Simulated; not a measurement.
# Bands by layer and vacuum level of bilayer T-CdI2, part 2 of 2

How far below the vacuum do the levels of bilayer T-CdI2 lie, and where along the normal do they sit? Spin–orbit coupling is left out of the bands unless a step names it.

DFT, PBEsol, plane-wave PAW, default files, scalar-relativistic (the session's first sound run).

So far, gap on the k-mesh (eV): step 3 (relaxation) 2.29.

### 4. Bands by layer (continued)

This run's widths, added to any smearing of the DOS itself: Gaussian 0.35 eV, Lorentzian 0.05 eV plus 0.05 an eV of depth. The intensity by binding energy, zero at the valence-band maximum; values in % of the maximum within 13 eV:

| binding energy (eV) | 21.2 eV | 100 eV | 600 eV | 1486.7 eV | 8047.8 eV |
| --- | --- | --- | --- | --- | --- |
| -1.0 | 0.705 | 0.281 | 0.168 | 0.225 | 0.761 |
| -0.5 | 1.65 | 0.556 | 0.289 | 0.426 | 1.68 |
| 0.0 | 26.6 | 7.55 | 3.22 | 5.47 | 25.5 |
| 0.5 | 65.1 | 18.3 | 7.71 | 13.3 | 62.6 |
| 1.0 | 53.2 | 15.3 | 6.16 | 10.7 | 50.7 |
| 1.5 | 42.3 | 11.9 | 4.69 | 8.34 | 40.8 |
| 2.0 | 40.4 | 11.4 | 4.55 | 8.05 | 39.3 |
| 2.5 | 27.6 | 7.86 | 3.29 | 5.69 | 27.2 |
| 3.0 | 22.8 | 6.66 | 2.84 | 4.84 | 22.9 |
| 3.5 | 16.4 | 5.93 | 2.53 | 4.19 | 20.9 |
| 4.0 | 21.4 | 8.42 | 3.62 | 5.94 | 30.1 |
| 4.5 | 5.39 | 2.50 | 1.44 | 1.95 | 7.27 |
| 5.0 | 2.15 | 1.51 | 1.25 | 1.37 | 2.70 |
| 5.5 | 2.25 | 1.95 | 1.80 | 1.87 | 2.65 |
| 6.0 | 3.43 | 3.27 | 3.16 | 3.21 | 3.83 |
| 6.5 | 7.54 | 7.47 | 7.37 | 7.42 | 7.99 |
| 7.0 | 32.5 | 32.6 | 32.5 | 32.6 | 33.2 |
| 7.5 | 98.6 | 98.6 | 98.6 | 98.6 | 98.6 |
| 8.0 | 31.5 | 31.4 | 31.3 | 31.4 | 31.9 |
| 8.5 | 7.33 | 7.46 | 7.31 | 7.37 | 8.32 |
| 9.0 | 3.15 | 3.40 | 3.18 | 3.27 | 4.60 |
| 9.5 | 1.77 | 2.19 | 1.87 | 2.00 | 3.97 |
| 10.0 | 1.14 | 1.88 | 1.37 | 1.57 | 4.82 |
| 10.5 | 0.800 | 2.35 | 1.32 | 1.73 | 8.21 |
| 11.0 | - | 5.12 | 2.18 | 3.34 | 21.8 |
| 11.5 | - | 15.1 | 5.67 | 9.41 | 69.0 |
| 12.0 | - | 12.8 | 4.73 | 7.98 | 59.7 |
| 12.5 | - | 4.71 | 1.82 | 3.00 | 21.7 |
| 13.0 | - | 1.82 | 0.782 | 1.20 | 7.88 |
| 13.5 | - | 0.970 | 0.462 | 0.668 | 3.92 |
| 14.0 | - | 0.628 | 0.324 | 0.447 | 2.39 |

Maxima picked by a test of local sharpness, so broad peaks and shoulders can be missing; peaks within 0.45 eV of a curve's cut are left out. Valence peaks, by row:

| photon energy (eV) | binding energy (eV) | height (% of the maximum within 13 eV) | main shell | its share (%) |
| --- | --- | --- | --- | --- |
| 21.2 | 7.501 | 100 | Cd 4d | 96.93 |
| 21.2 | 3.901 | 22.13 | I 5p | 95.86 |
| 21.2 | 2.051 | 40.64 | I 5p | 98.51 |
| 21.2 | 1.551 | 42.52 | I 5p | 98.71 |
| 21.2 | 0.5008 | 65.49 | I 5p | 98 |
| 100 | 11.7 | 17.16 | I 5s | 91.39 |
| 100 | 7.501 | 100 | Cd 4d | 98.49 |
| 100 | 3.951 | 8.7 | I 5p | 64.28 |
| 100 | 0.5008 | 18.37 | I 5p | 92.49 |
| 600 | 11.7 | 6.356 | I 5s | 79.34 |
| 600 | 7.501 | 100 | Cd 4d | 99.47 |
| 600 | 0.5008 | 7.759 | I 5p | 83.01 |
| 1487 | 11.7 | 10.66 | I 5s | 87.03 |
| 1487 | 7.501 | 100 | Cd 4d | 99.02 |
| 1487 | 3.951 | 6.121 | I 5p | 64.85 |
| 1487 | 0.5008 | 13.36 | I 5p | 89.93 |
| 8048 | 11.7 | 79.17 | I 5s | 97.15 |
| 8048 | 7.501 | 100 | Cd 4d | 93.68 |
| 8048 | 3.901 | 31.27 | I 5p | 64.82 |
| 8048 | 2.051 | 39.47 | I 5p | 96.37 |
| 8048 | 1.551 | 41.07 | I 5p | 96.82 |
| 8048 | 0.5008 | 63.01 | I 5p | 97.29 |

From the valence-band maximum. Table of planar mean, electrostatic potential by z:

z (Å), planar mean, electrostatic potential (eV) and a bar from the least value:
```
        0       6.14 ##############################
        1       6.14 ##############################
        2       6.14 ##############################
        3       6.14 ##############################
        4       6.14 ##############################
        5       6.13 ##############################
        6       5.95 #############################
        7       2.39 #################
        8      -0.38 ########
        9      -1.57 ####
       10      -2.24 ##
       11      -1.14 ######
       12       0.45 ###########
       13       5.08 ##########################
       14      -0.35 ########
       15      -1.59 ####
       16      -2.79 
       17      -1.47 ####
       18      -0.20 #########
       19       4.02 #######################
       20       6.03 ##############################
       21       6.13 ##############################
       22       6.14 ##############################
       23       6.14 ##############################
       24       6.14 ##############################
       25       6.14 ##############################
```

Sums over each group's atoms; left-over states aren't shared out by site. Site centres, by row:

| group | element | shell | occupied states | centre of occupied part (eV) | centre up to the window's top (eV) |
| --- | --- | --- | --- | --- | --- |
| layer 1 | I | 5s | 1.973 | -11.35 | -11.17 |
| layer 1 | I | 5p | 5.483 | -1.753 | -1.339 |
| layer 2 | Cd | 5s | 0.8347 | -5.104 | -0.4294 |
| layer 2 | Cd | 4d | 9.991 | -7.421 | -7.417 |
| layer 3 | I | 5s | 1.973 | -11.39 | -11.21 |
| layer 3 | I | 5p | 5.477 | -1.842 | -1.429 |
| other layers | I | 5s | 3.946 | -11.37 | -11.19 |
| other layers | I | 5p | 10.96 | -1.798 | -1.384 |
| other layers | Cd | 5s | 0.8347 | -5.104 | -0.4294 |
| other layers | Cd | 4d | 9.991 | -7.421 | -7.417 |

The broadened DOS, unweighted empty DOS by E, zero at the valence-band maximum; read off at these points:

| E (eV) | broadened DOS, unweighted empty DOS (states/eV/cell) |
| --- | --- |
| -0.93 | 0 |
| -0.73 | 0 |
| -0.53 | 0 |
| -0.33 | 0 |
| -0.13 | 0 |
| -0.03 | 0 |
| 0.07 | 0 |
| 0.27 | 0 |
| 0.47 | 0 |
| 0.67 | 0 |
| 0.87 | 0 |
| 0.97 | 0 |
| 1.17 | 0 |
| 1.37 | 1.1e-4 |
| 1.57 | 0.00247 |
| 1.77 | 0.0263 |
| 1.97 | 0.144 |
| 2.17 | 0.465 |
| 2.37 | 1.09 |
| 2.57 | 2.09 |
| 2.77 | 3.14 |
| 2.97 | 3.55 |
| 3.17 | 3.35 |
| 3.37 | 2.98 |
| 3.57 | 2.06 |
| 3.77 | 0.880 |
| 3.97 | 0.254 |
| 4.17 | 0.175 |
| 4.37 | 0.322 |
| 4.47 | 0.479 |
| 4.67 | 1.20 |
| 4.87 | 2.41 |
| 5.07 | 3.26 |
| 5.27 | 3.44 |
| 5.47 | 4.11 |
| 5.67 | 5.73 |
| 5.87 | 6.85 |
| 6.07 | 7.47 |
| 6.27 | 8.45 |

The spectra weight each projected shell by its atomic cross section (Dirac–Hartree–Slater) and angular factor, for unpolarised light with the analyser at 45° from the beam. Broadening, on top of any smearing of the DOS itself: a Gaussian of 0.35 eV and a Lorentzian of 0.05 eV plus 0.05 times the binding energy (full widths), Fermi edge at 300 K. Each atom is damped by exp[−depth/(λ cos θ)], θ = 0° from the normal, λ from the universal curve. Curves are cut 10 eV under the photon energy, above any shell that the free atom's threshold puts out of reach, or at the lower edge of the window: 10.6 eV at 21.2 eV, 14.3 eV at 100 eV, 14.3 eV at 600 eV, 14.3 eV at 1486.7 eV and 14.3 eV at 8047.8 eV. A star in tables and legends marks shells that hold the states left over by the projection (1.0 % of the filled ones), a stand-in for orbitals that the files don't project on. Dipole terms alone, which is rough above 3 keV; no background, satellites or final-state effects.

How the area divides among the shells (%):

| shell | 21.2 eV | 100 eV | 600 eV | 1486.7 eV | 8047.8 eV |
| --- | --- | --- | --- | --- | --- |
| I 5s | 0.0 | 13.3 | 5.8 | 9.1 | 29.8 |
| I 5p | 62.5 | 26.0 | 13.1 | 21.0 | 42.0 |
| Cd 5s | 0.0 | 1.1 | 0.5 | 0.7 | 2.3 |
| Cd 4d | 37.3 | 59.4 | 80.6 | 69.1 | 25.7 |

Regions along c: top from 15.3 to 21.9 Å, middle from 10.5 to 15.3 Å.

States with weight above 0.08 nearest the zero at K of the zone, within the window kept, -4.2 to 7.0 eV (levels that the program groups as degenerate share a row):

| E (eV) | weight, total | weight, top | weight, middle |
| --- | --- | --- | --- |
| -4.09 | 1.00 | 0.30 | 0.39 |
| -3.96 | 1.00 | 0.35 | 0.29 |
| -2.89 | 2.00 | 0.50 | 0.99 |
| -2.53 | 1.00 | 0.29 | 0.41 |
| -2.48 | 2.00 | 0.73 | 0.53 |
| -2.24 | 1.00 | 0.27 | 0.47 |
| -1.10 | 2.00 | 0.70 | 0.60 |
| -0.49 | 2.00 | 0.56 | 0.88 |
| 2.72 | 1.00 | 0.33 | 0.34 |
| 3.31 | 1.00 | 0.36 | 0.29 |

States with weight above 0.08 nearest the zero at Γ of the zone, within the window kept, -4.2 to 7.0 eV (levels that the program groups as degenerate share a row):

| E (eV) | weight, total | weight, top | weight, middle |
| --- | --- | --- | --- |
| -3.99 | 1.00 | 0.30 | 0.40 |
| -3.42 | 1.00 | 0.39 | 0.22 |
| -1.55 | 1.00 | 0.34 | 0.33 |
| -0.59 | 1.00 | 0.30 | 0.40 |
| -0.48 | 2.00 | 0.33 | 1.34 |
| -0.35 | 2.00 | 0.62 | 0.76 |
| -0.11 | 2.00 | 0.78 | 0.44 |
| 0.00 | 2.00 | 0.50 | 0.99 |
| 2.73 | 1.00 | 0.34 | 0.33 |
| 3.43 | 1.00 | 0.37 | 0.26 |

States with weight above 0.08 nearest the zero at M of the zone, within the window kept, -4.2 to 7.0 eV (levels that the program groups as degenerate share a row):

| E (eV) | weight, total | weight, top | weight, middle |
| --- | --- | --- | --- |
| -2.14 | 1.00 | 0.30 | 0.39 |
| -1.64 | 1.00 | 0.24 | 0.52 |
| -1.57 | 1.00 | 0.35 | 0.30 |
| -1.46 | 1.00 | 0.32 | 0.35 |
| -0.77 | 1.00 | 0.30 | 0.40 |
| -0.56 | 1.00 | 0.33 | 0.34 |
| -0.46 | 1.00 | 0.32 | 0.36 |
| -0.20 | 1.00 | 0.25 | 0.49 |
| 2.29 | 1.00 | 0.34 | 0.31 |
| 2.51 | 1.00 | 0.36 | 0.28 |

The largest force component on a free atom is 0.078 eV/Å. The relaxation held a dispersion term that this run leaves out, so the two needn't agree; the term doesn't enter the levels.

### 5. Density and potential on the grid

The density, the localisation function and the potential are written on the grid, to look at the bonding.

Input file input.yaml:

```yaml
crystal:
  lattice:
    - [4.1562338885, 3.0e-10, 0.0]
    - [-2.0781169445, 3.5994041314, 0.0]
    - [0.0, 0.0, 25.7978723201]
  atoms:
    - { symbol: I, position: [0.0, 0.0, 0.6937907874] }
    - { symbol: Cd, position: [0.3333333333, 0.6666666667, 0.6271841823] }
    - { symbol: I, position: [0.6666666667, 0.3333333333, 0.5607827872] }
    - { symbol: I, position: [0.0, 0.0, 0.4392172128] }
    - { symbol: Cd, position: [0.3333333333, 0.6666666667, 0.3728158177] }
    - { symbol: I, position: [0.6666666667, 0.3333333333, 0.3062092126] }
kpoints:
  mp_grid: { grid: [6, 6, 1] }
scf:
  occupations: { method: fermi_dirac, width: 0.02 }
  n_extra_bands: 8
hamiltonian:
  xc: pbesol
  pseudopotentials: { kind: paw }
output:
  forces: true
  write_density: true
  write_potential: true
  elf: true
  volumetric_format: npy
```

On the command line:

```sh
$ dft run input.yaml --threads 2 --pin off --max-ram 6144MiB --backend cpu --events-out ev --progress --plain --runs-dir out
```

Elapsed: 6.8 s, on 2 threads of Arm Neoverse V1, shared host; peak memory 0.71 GiB.

Valence density in the ca plane at fractional y = 0.000, with atoms of I within 0.2 Å of it. It is the smooth field of the valence electrons, not physical close to the nuclei.

Values in units of 1e0 e/Å³, 6 rows by 16 columns, each cell a mean:
```
0.0 0.0 0.0 0.0 0.0 0.0 0.0 0.0 0.0 0.3 5.4 2.5 0.1 0.0 0.0 0.1
0.0 0.0 0.0 0.0 0.0 0.0 0.1 0.1 0.1 0.2 0.5 0.3 0.1 0.1 0.1 0.1
0.0 0.0 0.0 0.0 0.0 0.0 0.1 0.3 0.2 0.2 0.1 0.0 0.0 0.2 0.3 0.2
0.0 0.0 0.0 0.0 0.0 0.0 0.1 0.3 0.2 0.2 0.1 0.1 0.0 0.2 0.3 0.2
0.0 0.0 0.0 0.0 0.0 0.0 0.0 0.1 0.1 0.2 0.9 0.5 0.1 0.1 0.1 0.1
0.0 0.0 0.0 0.0 0.0 0.0 0.0 0.0 0.0 0.3 8.2 3.8 0.1 0.0 0.0 0.1
```
Columns run along c (16.0 Å, from fractional 0.03 to 0.65 of the cell), rows up along a (4.2 Å). Atoms in or near the plane, at fractional coordinates: I at (0.44, 0.00).

ELF in the ca plane at fractional y = 0.000, with atoms of I within 0.2 Å of it. It is the smooth field of the valence electrons, not physical close to the nuclei.

Values, 6 rows by 16 columns, each cell a mean:
```
0.00 0.00 0.00 0.00 0.00 0.01 0.05 0.08 0.06 0.51 0.44 0.60 0.35 0.06 0.06 0.18
0.00 0.00 0.00 0.00 0.00 0.09 0.40 0.50 0.19 0.29 0.66 0.65 0.15 0.43 0.39 0.13
0.00 0.00 0.00 0.00 0.02 0.26 0.68 0.72 0.29 0.14 0.20 0.13 0.20 0.72 0.60 0.15
0.00 0.00 0.00 0.00 0.01 0.22 0.65 0.70 0.28 0.15 0.34 0.27 0.17 0.69 0.57 0.15
0.00 0.00 0.00 0.00 0.00 0.05 0.26 0.36 0.14 0.37 0.65 0.69 0.20 0.29 0.27 0.13
0.00 0.00 0.00 0.00 0.00 0.00 0.02 0.04 0.04 0.53 0.40 0.54 0.39 0.03 0.03 0.20
```
Columns run along c (16.0 Å, from fractional 0.03 to 0.65 of the cell), rows up along a (4.2 Å). Atoms in or near the plane, at fractional coordinates: I at (0.44, 0.00).

Electrostatic potential energy in the ca plane at fractional y = 0.000, with atoms of I within 0.2 Å of it. With pseudopotentials it is smooth inside the atoms' cores, unlike the true potential.

Values in units of 1e0 eV, 6 rows by 16 columns, each cell a mean:
```
 6.9  6.9  6.9  6.9  6.8  6.8  6.4  6.0  5.5 -0.1 -5.9 -7.7  4.8  6.1  5.8  4.9
 6.9  6.9  6.9  6.9  6.8  6.7  5.5  3.9  3.9  2.8 -3.7 -0.4  5.8  4.5  3.9  3.5
 6.9  6.9  6.9  6.9  6.8  6.6  3.9 -0.4  1.0  1.1  4.5  5.8  5.8  1.3  0.4  0.4
 6.9  6.9  6.9  6.9  6.8  6.6  4.3  0.7  1.7  1.7  3.9  5.2  5.9  2.1  1.3  1.1
 6.9  6.9  6.9  6.9  6.8  6.7  5.9  4.8  4.6  2.5 -7.7 -4.0  5.6  5.2  4.7  4.2
 6.9  6.9  6.9  6.9  6.8  6.8  6.5  6.1  5.7 -1.0 -2.4 -6.8  4.5  6.3  6.0  5.0
```
Columns run along c (16.0 Å, from fractional 0.03 to 0.65 of the cell; values clipped at the 3rd and 97th percentile), rows up along a (4.2 Å). Atoms in or near the plane, at fractional coordinates: I at (0.44, 0.00).

### 6. Maps in the surface zone

Analysers record intensity over the zone at fixed energy, so the same weights are taken on a square grid of wave vectors.

input.yaml, the sections that differ from step 5:

```yaml
scf:
  occupations: { method: fermi_dirac, width: 0.02 }
  n_extra_bands: 12
output:
  forces: true
  write_potential: true
  volumetric_format: []
  eigenstates:
    kpoints:
      - [0.3133784, -0.2513209, 0.0]
      - [0.3992061, -0.2942348, 0.0]
      - [0.4850338, -0.3371487, 0.0]
      - [-0.4291385, -0.3800625, 0.0]
      - [-0.3433108, -0.4229764, 0.0]
      - [-0.2574831, -0.4658902, 0.0]
      # [... 73 more points ...]
      - [-0.0858277, 0.0429139, 0.0]
      - [0.0, 0.0, 0.0]
    e_range: [-3.0, 1.5]
    unfold:
      supercell_matrix: [[1, 0, 0], [0, 1, 0], [0, 0, 1]]
      layers:
        axis: 3
        edges: [0.151158, 0.406016, 0.406116, 0.593883, 0.593983, 0.848842]
# crystal, kpoints, hamiltonian: as in step 5
```

It took 53 s on 2 threads; peak memory 1.2 GiB; 1.7 min of CPU time.

A(k, E = -0.30 eV), top over kx and ky. Zero: valence-band maximum; centre [0, 0, 0]; axes [1, 0, 0], [0, 1, 0].

Ten even steps from '_' (0.25 eV⁻¹) to '@' (2.86 eV⁻¹):
```
**##__________--..--__________##**
__--..________::..::________..--__
..++__________::..::__________++..
%%**________..**..**..________**%%
==..::::..**::==%%==::**..::::..==
::==::..----__++%%++__----..::==::
____..**==%%..##**##..%%==**..____
______==::::**@@@@@@**::::==______
______**__..==**@@**==..__**______
______==::::**@@@@@@**::::==______
____..**==%%..##**##..%%==**..____
::==::..----__++%%++__----..::==::
==..::::..**::==%%==::**..::::..==
%%**________..**..**..________**%%
..++__________::..::__________++..
__--..________::..::________..--__
**##__________--..--__________##**
```
Columns: kx (Å⁻¹) from -1.04 to 1.04; rows upwards: ky (Å⁻¹) from -1.04 to 1.04.

A(k, E = -0.80 eV), top over kx and ky. Zero: valence-band maximum; centre [0, 0, 0]; axes [1, 0, 0], [0, 1, 0].

Values in eV⁻¹, 12 rows by 16 columns, each cell a mean:
```
1.05 0.74 0.71 0.57 0.47 0.97 1.50 1.39 1.39 1.50 0.97 0.47 0.57 0.71 0.74 1.05
1.37 0.88 0.84 0.48 0.32 0.80 1.49 1.48 1.48 1.49 0.80 0.32 0.48 0.84 0.88 1.37
0.71 1.16 0.98 1.29 0.75 1.12 1.39 1.31 1.31 1.39 1.12 0.75 1.29 0.98 1.16 0.71
0.87 1.73 1.76 1.48 1.17 1.25 1.41 1.01 1.01 1.41 1.25 1.17 1.48 1.76 1.73 0.87
0.96 2.03 1.25 1.57 1.01 1.01 1.53 1.39 1.39 1.53 1.01 1.01 1.57 1.25 2.03 0.96
0.38 0.48 1.06 0.66 1.44 1.77 1.76 1.37 1.37 1.76 1.77 1.44 0.66 1.06 0.48 0.38
0.38 0.48 1.06 0.66 1.44 1.77 1.76 1.37 1.37 1.76 1.77 1.44 0.66 1.06 0.48 0.38
0.96 2.03 1.25 1.57 1.01 1.01 1.53 1.39 1.39 1.53 1.01 1.01 1.57 1.25 2.03 0.96
0.87 1.73 1.76 1.48 1.17 1.25 1.41 1.01 1.01 1.41 1.25 1.17 1.48 1.76 1.73 0.87
0.71 1.16 0.98 1.29 0.75 1.12 1.39 1.31 1.31 1.39 1.12 0.75 1.29 0.98 1.16 0.71
1.37 0.88 0.84 0.48 0.32 0.80 1.49 1.48 1.48 1.49 0.80 0.32 0.48 0.84 0.88 1.37
1.05 0.74 0.71 0.57 0.47 0.97 1.50 1.39 1.39 1.50 0.97 0.47 0.57 0.71 0.74 1.05
```
Columns: kx (Å⁻¹) from -1.04 to 1.04; rows upwards: ky (Å⁻¹) from -1.04 to 1.04.

Levels are drawn here with a half width of 0.05 eV, so heights of A(k,E) don't compare between steps with other widths.

In the map at -0.30 eV the intensity peaks 0.18 Å⁻¹ from the map's centre (the map runs past the first zone), and 45 % of the points pass 30 % of that peak; the grid step of 0.13 Å⁻¹ is coarse against sharp contours.

### 7. Other settings

This step: DFT, PBEsol, plane-wave PAW, default files, with spin-orbit coupling; changed: hamiltonian.pseudopotentials = {"kind": "paw_fr"}, magnetization = {"noncollinear": true, "spin_orbit": true}.

Some settings are changed to see whether the read-outs move.

input.yaml, the sections that differ from step 6:

```yaml
hamiltonian:
  xc: pbesol
  pseudopotentials: { kind: paw_fr }
output:
  forces: true
  write_potential: true
  volumetric_format: []
  dos:
    projected: true
    de: 0.05
    e_range: [-30, 12]
    method: { smearing: { sigma: 0.12, scheme: gaussian } }
magnetization:
  noncollinear: true
  spin_orbit: true
# crystal, kpoints, scf: as in step 6
```

It took 58 s on 2 threads; peak memory 1.8 GiB; 1.9 min of CPU time.

This step gave:

| Quantity | Value |
| --- | --- |
| free energy | -46117.7638 eV |
| Fermi energy | 2.050 eV |
| gap on the k-mesh | 1.952 eV |
| ionisation potential, upper face | 5.769 eV |
| upper vacuum level less the lowest empty level (Kohn–Sham affinity) | 3.817 eV |
| ionisation potential, lower face | 5.769 eV |

This run's widths, added to any smearing of the DOS itself: Gaussian 0.6 eV, Lorentzian 0.1 eV. Intensity against binding energy, zero at the valence-band maximum; values in % of the maximum within 13 eV:

| binding energy (eV) | 21.2 eV | 150 eV | 1486.7 eV | 5950 eV |
| --- | --- | --- | --- | --- |
| -1 | 1.02 | 0.349 | 0.184 | 0.439 |
| 0 | 23.2 | 7.25 | 3.69 | 9.67 |
| 1 | 99.6 | 31.9 | 15.4 | 40.1 |
| 2 | 82.8 | 26.7 | 12.4 | 32.9 |
| 3 | 48.3 | 15.4 | 7.65 | 20.4 |
| 4 | 39.0 | 16.7 | 7.55 | 21.8 |
| 5 | 6.66 | 3.13 | 1.62 | 4.16 |
| 6 | 1.01 | 0.852 | 0.821 | 0.814 |
| 7 | 13.0 | 16.4 | 19.1 | 13.7 |
| 8 | 53.7 | 68.3 | 80.2 | 56.8 |
| 9 | 3.27 | 4.21 | 4.80 | 3.54 |
| 10 | 0.417 | 0.815 | 0.602 | 0.752 |
| 11 | - | 2.36 | 0.762 | 2.27 |
| 12 | - | 98.8 | 25.3 | 98.3 |
| 13 | - | 5.55 | 1.66 | 6.64 |
| 14 | - | 0.475 | 0.169 | 0.492 |

Spectra as before, but with a recipe of its own (widths, and in some runs the light), which changes peak heights and what is resolved: Gaussian 0.6 eV, Lorentzian 0.1 eV plus 0 times the binding energy, unpolarised light, analyser at 90°, emission 75° from the normal, Fermi edge at 300 K; some photon energies differ too.

The two runs compared:

| quantity | this run | base run | difference |
| --- | --- | --- | --- |
| ionisation potential, upper face (eV) | 5.769 | 6.1357 | -0.367 |
| upper vacuum level less the lowest empty level (Kohn–Sham affinity) (eV) | 3.8172 | 3.8477 | -0.0305 |
| gap on the k-mesh (eV) | 1.9519 | 2.2879 | -0.336 |

One result that differs is the gap on the k-mesh, 1.95 eV against 2.29 eV.

The ionisation potential, upper vacuum level less the lowest empty level (Kohn–Sham affinity) and gap on the k-mesh move by 0.37 eV at most against the base run.

### 8. What came out

| Quantity | Value |
| --- | --- |
| ionisation potential | 6.14 eV |
| electron affinity (Kohn–Sham) | 3.85 eV |

What this shows: The valence top of bilayer T-CdI2 lies 6.14 eV below the vacuum and the lowest empty level 3.85 eV. The gap on the path is indirect, from a point between Γ and M to M. At 21.2 eV the valence spectrum has its highest listed peaks within 10.2 eV at 0.5 eV (I 5p), 1.6 eV (I 5p), 2.1 eV (I 5p) and 7.5 eV (Cd 4d). At 1486.7 eV the valence spectrum has its highest listed peak within 13 eV at 7.5 eV (Cd 4d). The shell named is the one with most of the intensity, cross sections included, not always the one with most states there. In the main run, from 1486.7 eV towards hard X-rays the I 5s share grows by 21 points, as its cross section falls more slowly with photon energy than those of the shells it gains on. The structure comes from a computed Materials Project entry, not from a measurement. Semilocal functionals put filled localised shells such as Cd 4d too near the top of the filled states. The affinity uses the Kohn–Sham gap, which is too small, so the true affinity is lower and the true ionisation potential usually higher.

[Logs are printed without paths, hosts, clocks, repeated set-up lines and the standing remarks that a program may print on its own settings, such as how far it seeks lower states.]

[Hosts, paths, dates, database ids (printed as entryN), source tags and the programs' standing remarks are cut or masked in the printed files.]

[Maps of the electrostatic potential energy from the program leave out the sawtooth potential of an applied field or a dipole correction, so their vacuum need not be flat; work functions include it.]
